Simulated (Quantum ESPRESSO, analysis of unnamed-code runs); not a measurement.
Records of electronic-structure calculations.

## AlAs (F-43m):H_i (0), modes by finite differences (Quantum ESPRESSO)

The cell holds 55 atoms: 27 Al, 27 As and 1 H. Its edges and angles: a = 12.163 Å, b = 12.163 Å, c = 12.163 Å, α = 60.0°, β = 60.0°, γ = 60.0°. It derives from AlAs. Nearest the centre at fractional (0.375, 0.375, 0.542): H55 at 0.13 Å, Al29 at 1.56 Å, As28 at 1.89 Å, As30 at 3.18 Å, As12 at 3.18 Å, As24 at 3.18 Å, Al33 at 3.24 Å, Al45 at 3.25 Å.

| Quantity | Value |
| --- | --- |
| method | Quantum ESPRESSO plane-wave DFT, PBE, GBRV 1.5 PBE potentials; relaxation of all atoms of a defect supercell at fixed charge in a uniform background (and 2 further levels or steps) |
| program | Quantum ESPRESSO 7.5 and analysis of the unnamed code runs 0.2.0 |
| settings of one run | cutoff 612.256 eV, 117 bands, valence As: 5.0, H: 1.0, Al: 3.0 e, potential kinds As: us, H: us, Al: us |
| cost | 37 runs, 87 min in all on 4 MPI ranks of Arm Neoverse V1, shared host (the runs of this entry) |
| notes | The program’s warnings: negative rho. Limits: harmonic modes at zero temperature, one cell at the zone centre, and PBE’s own bond lengths, which move frequencies by a few per cent; hydrogen in a bridge or a short hydrogen bond is strongly anharmonic, and modes on the outer displaced atoms depend on the cut. |
| atoms displaced | 6 |
| highest modes | 1490, 473 (2 modes), 353 (2 modes), 349 cm⁻¹ |
| highest mode lies on | H55, share 0.99 |

The highest mode lies at 1490 cm⁻¹, with a share of 0.99 on H55. In the relaxed cell the nearest neighbours of H55 are Al29 at 1.69 Å, As28 at 1.76 Å and Al33 at 3.16 Å.

[Hosts, paths, dates, database ids (printed as entryN), source tags and the programs' standing remarks are cut or masked in the printed files.]
